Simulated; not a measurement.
# V_O in SnO2 (P4_2/mnm), charge 0, part 2 of 2

How does the lattice of SnO2 (P4_2/mnm) respond to V_O at charge 0, and which states lie at the filling edge? The model is a cell of 72 host atoms with 1 O taken out.

Plane-wave PAW DFT, PBEsol; relaxation and single points of a defect supercell.

So far: Starting point; Relaxation, PBEsol.

### 3. Single point on the relaxed structure

Level of this step: plane-wave PAW DFT, PBEsol; single point of a neutral defect supercell on the structure relaxed with PBEsol; PAW set soft_1.

The relaxed structure is kept and the sampling changed to a 2×2×2 shifted mesh. This run also reports how far each state near the gap is spread.

The sampling is now a 2×2×2 shifted mesh.

q0.point/input.yaml

```yaml
crystal:
  checkpoint: "../q0.relax.run"
  host: checkpoint
basis:
  ecutwfc: 420
  xc_grid: 2
hamiltonian:
  xc: pbesol
  pseudopotentials: { kind: paw, paw: { folder: soft_1 }, xc_functional: pbe }
kpoints:
  mp_grid: { grid: [2, 2, 2], shift: [0.5, 0.5, 0.5] }
scf:
  occupations: { method: fermi_dirac, width: 0.01 }
  max_iter: 60
output:
  forces: true
  eigenvalues: true
  charged_corrections:
    epsilon: [4.6, 4.6, 4.91]
    static_epsilon: [13.48, 13.48, 10.41]
    defect_position: [0.403126, 0.59683, 0.5]
  eigenstates: { localisation: true }
  populations: true
  band_densities: [{ bands: [v1, v1] }, { bands: [c1, c1] }]
  write_density: true
  write_potential: true
  volumetric_format: npy
  elf: true
checkpoint:
  read: "../q0.relax.run"
  write: "../q0.point.run"
  compress: false
  write_wavefunctions: false
  write_every: 100000
```

Command:

```sh
$ dft run input.yaml --threads 4 --pin off --max-ram 15073MiB --backend cpu --events-out ev --progress --plain --runs-dir out
```

Numbers of over 12 decimals in the logs are rounded to 6 here.

Output:

```text
[...]
crystal.checkpoint: the structure is that of <dir>, a `relax` run, at its step 6: its result, under pbesol at a charge of 0 e; 71 atoms read, 0 with a starting moment; crystal.structure_sha256 for this input is
[...]
Crystal: 71 atoms, lattice volume = 876.309 Å³
Basis set: ecut = 420 eV, 17113 PW (Γ), exchange–correlation on 128×128×144 points (8 copies of the dense FFT grid, shifted against one another)
Bands: 380, of which v1, the nominal top of the filled ones, is band 309 counted from 1 (308 counted from 0)
Symmetry: 1 space group operations
[...]
k-points: 4 of 8 (time reversal used)
[...]
Stability of the state it starts from, as read at its close in the unpolarized treatment: not read negative (Ritz values of 1 − χ₀K, real part plus size of imaginary part, from 1.1 to 1.2, by its mixing steps under no symmetry)
[...]
iter 1 solved again at ethr=4.44e-7 eV; its pass at ethr=3.10e-3 eV (dr2=2.74e-3 eV) is discarded
[...]
SCF iter   6: F=-169156.585222 eV  HF=-169156.585222 eV  |F-HF|=9.72e-9  |Δ(HF+E_count)|=   1.22e-7  Δρ=2.72e-6  dr2=6.96e-8  ethr=1.62e-11  ⟨swp⟩=13.0  Hψ=11777  notcnv=0
SCF 1 converged in 6 iterations: F = -169156.585222 eV  dr2 = 6.96e-8
[...]
SCF converged after 6 iterations
Free energy (F): -169156.585222 eV
[...]
Internal energy: -169156.585222 eV  (E = F + TS)
E sigma→0 (E₀):  -169156.585222 eV
Fermi energy:    10.701492 eV
[...]
--- Forces (eV/Å), atoms counted from 1 ---
  atom   1  Sn    -0.00544022    -0.01544868    -0.01805052
  atom   2  Sn    -0.00075004    -0.00127633     0.00373962
  [... 9 atoms left out ...]
  atom  12  O     -0.00043257     0.03338091     0.00756731
  [... 12 atoms left out ...]
  atom  25  Sn    -0.02207212     0.02610059    -0.00582808
  [... 1 atom left out ...]
  atom  27  O      0.01736724    -0.01521368     0.01389584
  [... 1 atom left out ...]
  atom  29  O     -0.00662495     0.00100225    -0.00636673
  [... 2 atoms left out ...]
  atom  32  O     -0.00369900     0.01182563     0.00598191
  [... 2 atoms left out ...]
  atom  35  O      0.00891349    -0.01249593    -0.01269542
  [... 10 atoms left out ...]
  atom  46  O      0.02200946    -0.00700746     0.00574719
  [... 14 atoms left out ...]
  atom  61  Sn     0.01638996    -0.00816729     0.01413240
  atom  62  O      0.01203748     0.01186237     0.01397490
  [... 4 atoms left out ...]
  atom  67  Sn     0.01176146    -0.02014474    -0.01098967
  [... 4 atoms left out ...]
  max |Σ_I F_I| component: 4.54e-5 eV/Å
--- Band table (eV) ---
[...]
[... further k-points left out ...]
--- Löwdin populations: 71 sites ---
  site symbol       q [e]
     0     Sn     12.2927
     1     Sn     12.2890
  [... 9 atoms left out ...]
    11      O      6.7892
  [... 12 atoms left out ...]
    24     Sn     12.4836
  [... 1 atom left out ...]
    26      O      6.7848
  [... 1 atom left out ...]
    28      O      6.7844
  [... 2 atoms left out ...]
    31      O      6.7844
  [... 2 atoms left out ...]
    34      O      6.7849
  [... 10 atoms left out ...]
    45      O      6.7843
  [... 14 atoms left out ...]
    60     Sn     12.5426
    61      O      6.7889
  [... 4 atoms left out ...]
    66     Sn     12.5451
  [... 4 atoms left out ...]
  spilling = 0.004879 (of n_electrons = 618.000000)
--- Band densities, each state counted as filled ---
  window                                       electrons  max residual (eV)  cut levels
  bands: [v1, v1]                               2.000000             3.5e-9           0
  bands: [c1, c1]                               2.000000             1.4e-4           0
```

The job ended after 1.8 min (4 threads of Arm Neoverse V2, shared host; peak memory 5.6 GiB).

Reading the cycles: dr2 is the Hartree energy of the density residual (eV), the measure of convergence; HF is the Harris–Foulkes estimate of the energy, which meets the free energy F at convergence.

Under PBEsol at a 2×2×2 shifted mesh the largest force component on this structure is 0.03 eV/Å.

States next to the filling edge at the first k-point, on the run's own zero (eigenstates.tsv). The participation number counts the atoms that a state is spread over, of 71; bands count from 0.

| spin | band | energy (eV) | occupation | participation | largest share on | share |
| --- | --- | --- | --- | --- | --- | --- |
| both | 303 | 8.438 | 2.00 | 33.2 | O15 | 0.06 |
| both | 304 | 8.511 | 2.00 | 30.3 | O41 | 0.06 |
| both | 305 | 8.517 | 2.00 | 37.7 | O59 | 0.04 |
| both | 306 | 8.553 | 2.00 | 40.0 | O44 | 0.04 |
| both | 307 | 8.849 | 2.00 | 46.1 | O39 | 0.03 |
| both | 308 | 10.046 | 2.00 | 17.7 | Sn67 | 0.12 |
| both | 309 | 11.433 | 0.00 | 59.3 | Sn67 | 0.04 |
| both | 310 | 11.996 | 0.00 | 17.7 | Sn25 | 0.19 |
| both | 311 | 12.226 | 0.00 | 18.7 | Sn61 | 0.14 |
| both | 312 | 12.916 | 0.00 | 60.1 | Sn61 | 0.04 |
| both | 313 | 13.015 | 0.00 | 58.6 | Sn2 | 0.04 |

Under PBEsol at the first k-point of a 2×2×2 shifted mesh, the highest filled state is spread over 18 of 71 atoms, and the lowest empty one, 1.39 eV above it, is spread over 59 of 71 atoms.

Valence electrons by atom (Löwdin), nearest atoms first, with the excess over far atoms of the same element, which can also hold differences between inequivalent host sites (the log counts sites from 0):

```csv
atom,distance from the centre (Å),electrons,excess
Sn61,2.04,12.543,0.251
Sn67,2.04,12.545,0.254
Sn25,2.07,12.484,0.192
O46,2.62,6.784,-0.011
O29,2.87,6.784,-0.011
O32,2.88,6.784,-0.011
O27,2.88,6.785,-0.010
O35,2.88,6.785,-0.010
```

Smooth density of the highest filled band in the ab plane at fractional z = 0.500, through the centre, with atoms of Sn and O within 0.45 Å of it.

Ten steps, logarithmic in the rise over the least value, from '_' (0.00 Å⁻³) to '@' (0.32 Å⁻³), each cell a mean:
```
____....________________________..____________________
__..::::..____________________::::..__________________
__..::..______________________::--..__________________
____..________....____________....____________________
__________....::::::....______________________________
__________..::::::==--::::..__________________________
________..::::..--++++==--::....______________________
________..::--==++****++++==--..______________________
__________::--++**********++==::..____________..::....
__________..::==++**********++--..__________..------..
____________..--==++**####**++--..____________........
____________..::--==++****++--....____________________
______..______..::--==++==--::****--__________________
__..::::..______....::::::..**@@@@--......____________
__..::::..________________..++##%%##++--::..__________
____________________________....++**++==::..__________
______________________________..--====::......________
________________________________::--::......__________
________________________________....::......__________
____________________________________....______________
____________________::::..______________________..::..
____________________::--..____________________..----..
____________________::--..____________________..::::__
______________________________________________________
```
Columns run along a (9.5 Å), rows up along b (9.5 Å). Atoms in or near the plane, at fractional coordinates: Sn at (0.25, 0.25), O at (0.40, 0.09), O at (0.10, 0.40), Sn at (0.25, 0.75), O at (0.10, 0.90), Sn at (0.75, 0.25), O at (0.90, 0.10), O at (0.60, 0.40), Sn at (0.75, 0.75), O at (0.90, 0.60), O at (0.60, 0.90).

Smooth density of the lowest empty band in the ab plane at fractional z = 0.500, through the centre, with atoms of Sn and O within 0.45 Å of it.

Ten steps, logarithmic in the rise over the least value, from '0' (-0.002 Å⁻³) to '9' (0.060 Å⁻³), each cell a mean:
```
334433333333333554333333333
368743333333335787433333333
367643444333334676434443333
344334555433333334445544333
333345545543333334444454433
333454335664433334430245433
333455445766543334432344333
333445667776654334444444433
333345667777765433444434664
333334556778776433333335874
333333445678876433333335764
333333344667775333333333333
345433334456654664333333333
368633333344436996433333333
368733343333336899644433333
345544444433333577544444333
333344444443333345544454433
333454114543333334432355433
333454224443333334433454333
333445444433333334455554333
333344444445533334445434664
333333333578633333333336885
333333333466533333333335764
333333333333333333333333333
```
Columns run along a (9.5 Å), rows up along b (9.5 Å). Atoms in or near the plane, at fractional coordinates: Sn at (0.25, 0.25), O at (0.40, 0.09), O at (0.10, 0.40), Sn at (0.25, 0.75), O at (0.10, 0.90), Sn at (0.75, 0.25), O at (0.90, 0.10), O at (0.60, 0.40), Sn at (0.75, 0.75), O at (0.90, 0.60), O at (0.60, 0.90).

Valence density in the ab plane at fractional z = 0.500, through the centre, with atoms of Sn and O within 0.45 Å of it. It is the smooth field of the valence electrons, not physical close to the nuclei.

Ten even steps from '_' (0 e/Å³) to '@' (11 e/Å³), each cell a mean:
```
____....______________________....____________________
__::====..__________________..--++--__________________
__::++++..__________________..==**--__________________
____....______________________......__________________
__________..====..____________________--==--__________
__________==@@@@==__________________..**@@##::________
__________--####--__________________..==##++..________
____________....______________________......__________
______________________________________________::----__
______________________________________________--**++..
______________________________________________..--::__
______________________________________________________
____....______________________....____________________
__::====..__________________..--++--__________________
__::++++..__________________..==**--__________________
____....______________________..::..__________________
__________..----..____________________::==--__________
__________==%%%%==__________________..**@@##::________
__________--####--__________________..++##++..________
____________::::______________________..::..__________
__________________..----..____________________::--::__
__________________..++**::____________________--**==..
__________________..::--..____________________..--::__
______________________________________________________
```
Columns run along a (9.5 Å), rows up along b (9.5 Å). Atoms in or near the plane, at fractional coordinates: Sn at (0.25, 0.25), O at (0.40, 0.09), O at (0.10, 0.40), Sn at (0.25, 0.75), O at (0.10, 0.90), Sn at (0.75, 0.25), O at (0.90, 0.10), O at (0.60, 0.40), Sn at (0.75, 0.75), O at (0.90, 0.60), O at (0.60, 0.90).

From the caveats of place-levels on the PBEsol run of this state at a 2×2×2 shifted mesh, each cut to its opening words:

- charge 0: its displacements don't fall off away from the defect: farther atoms stand 0.012 Å off the host's places

### 4. What came out

```
charge                                                                 : 0
total moment                                                           : none, the run has no spin polarisation
energy gained in the first finished relaxation of this state as set up : 1.58 eV, from the randomly displaced start
largest displacement from the ideal sites                              : 0.06 Å
atoms nearest to the centre                                            : Sn 2.04, Sn 2.04, Sn 2.07, O 2.62, O 2.87, O 2.88, O 2.88, O 2.88, O 2.91, O 2.91, O 2.92, O 2.92 Å
highest filled state at the first k-point                              : spread over 18 of 71 atoms
lowest empty state at the first k-point                                : 1.39 eV above it, spread over 59 of 71 atoms
```

In words: At charge 0 the cell relaxes by 1.58 eV from its start (a figure that depends in part on that start) in its first finished relaxation; after the last one (PBEsol) atoms stand up to 0.06 Å from the ideal sites; at the first k-point the highest filled state is spread over 18 of 71 atoms and the lowest empty one lies 1.39 eV above it. place-levels (PBEsol) holds charge 0 at 0 μB, and puts (+1/0) at 1.15 eV (no change of the lowest state) and (0/−1) at 0.95 eV (with band filling) (no change of the lowest state) above the valence top, with a gap of 0.92 eV. The energy fell by 1.577 eV from the randomly displaced start; against the sites as typed, O32 ends farthest off, by 0.06 Å, once the mean shift is taken out. Keep in mind: PBEsol makes the gap too small and tends to spread out bound carriers; spin–orbit coupling, which can matter with heavy atoms, is left out.

[Logs are printed without paths, hosts, clocks, repeated set-up lines and the standing remarks that a program may print on its own settings, such as how far it seeks lower states.]

[Hosts, paths, dates, database ids (printed as entryN), source tags and the programs' standing remarks are cut or masked in the printed files.]

[A defect's name tells the site on which it was built; relaxed atoms can leave that site.]

[For some hosts the program warned that the k-mesh of the response run may be too coarse for force constants and the static dielectric constant; such warnings are not shown here.]
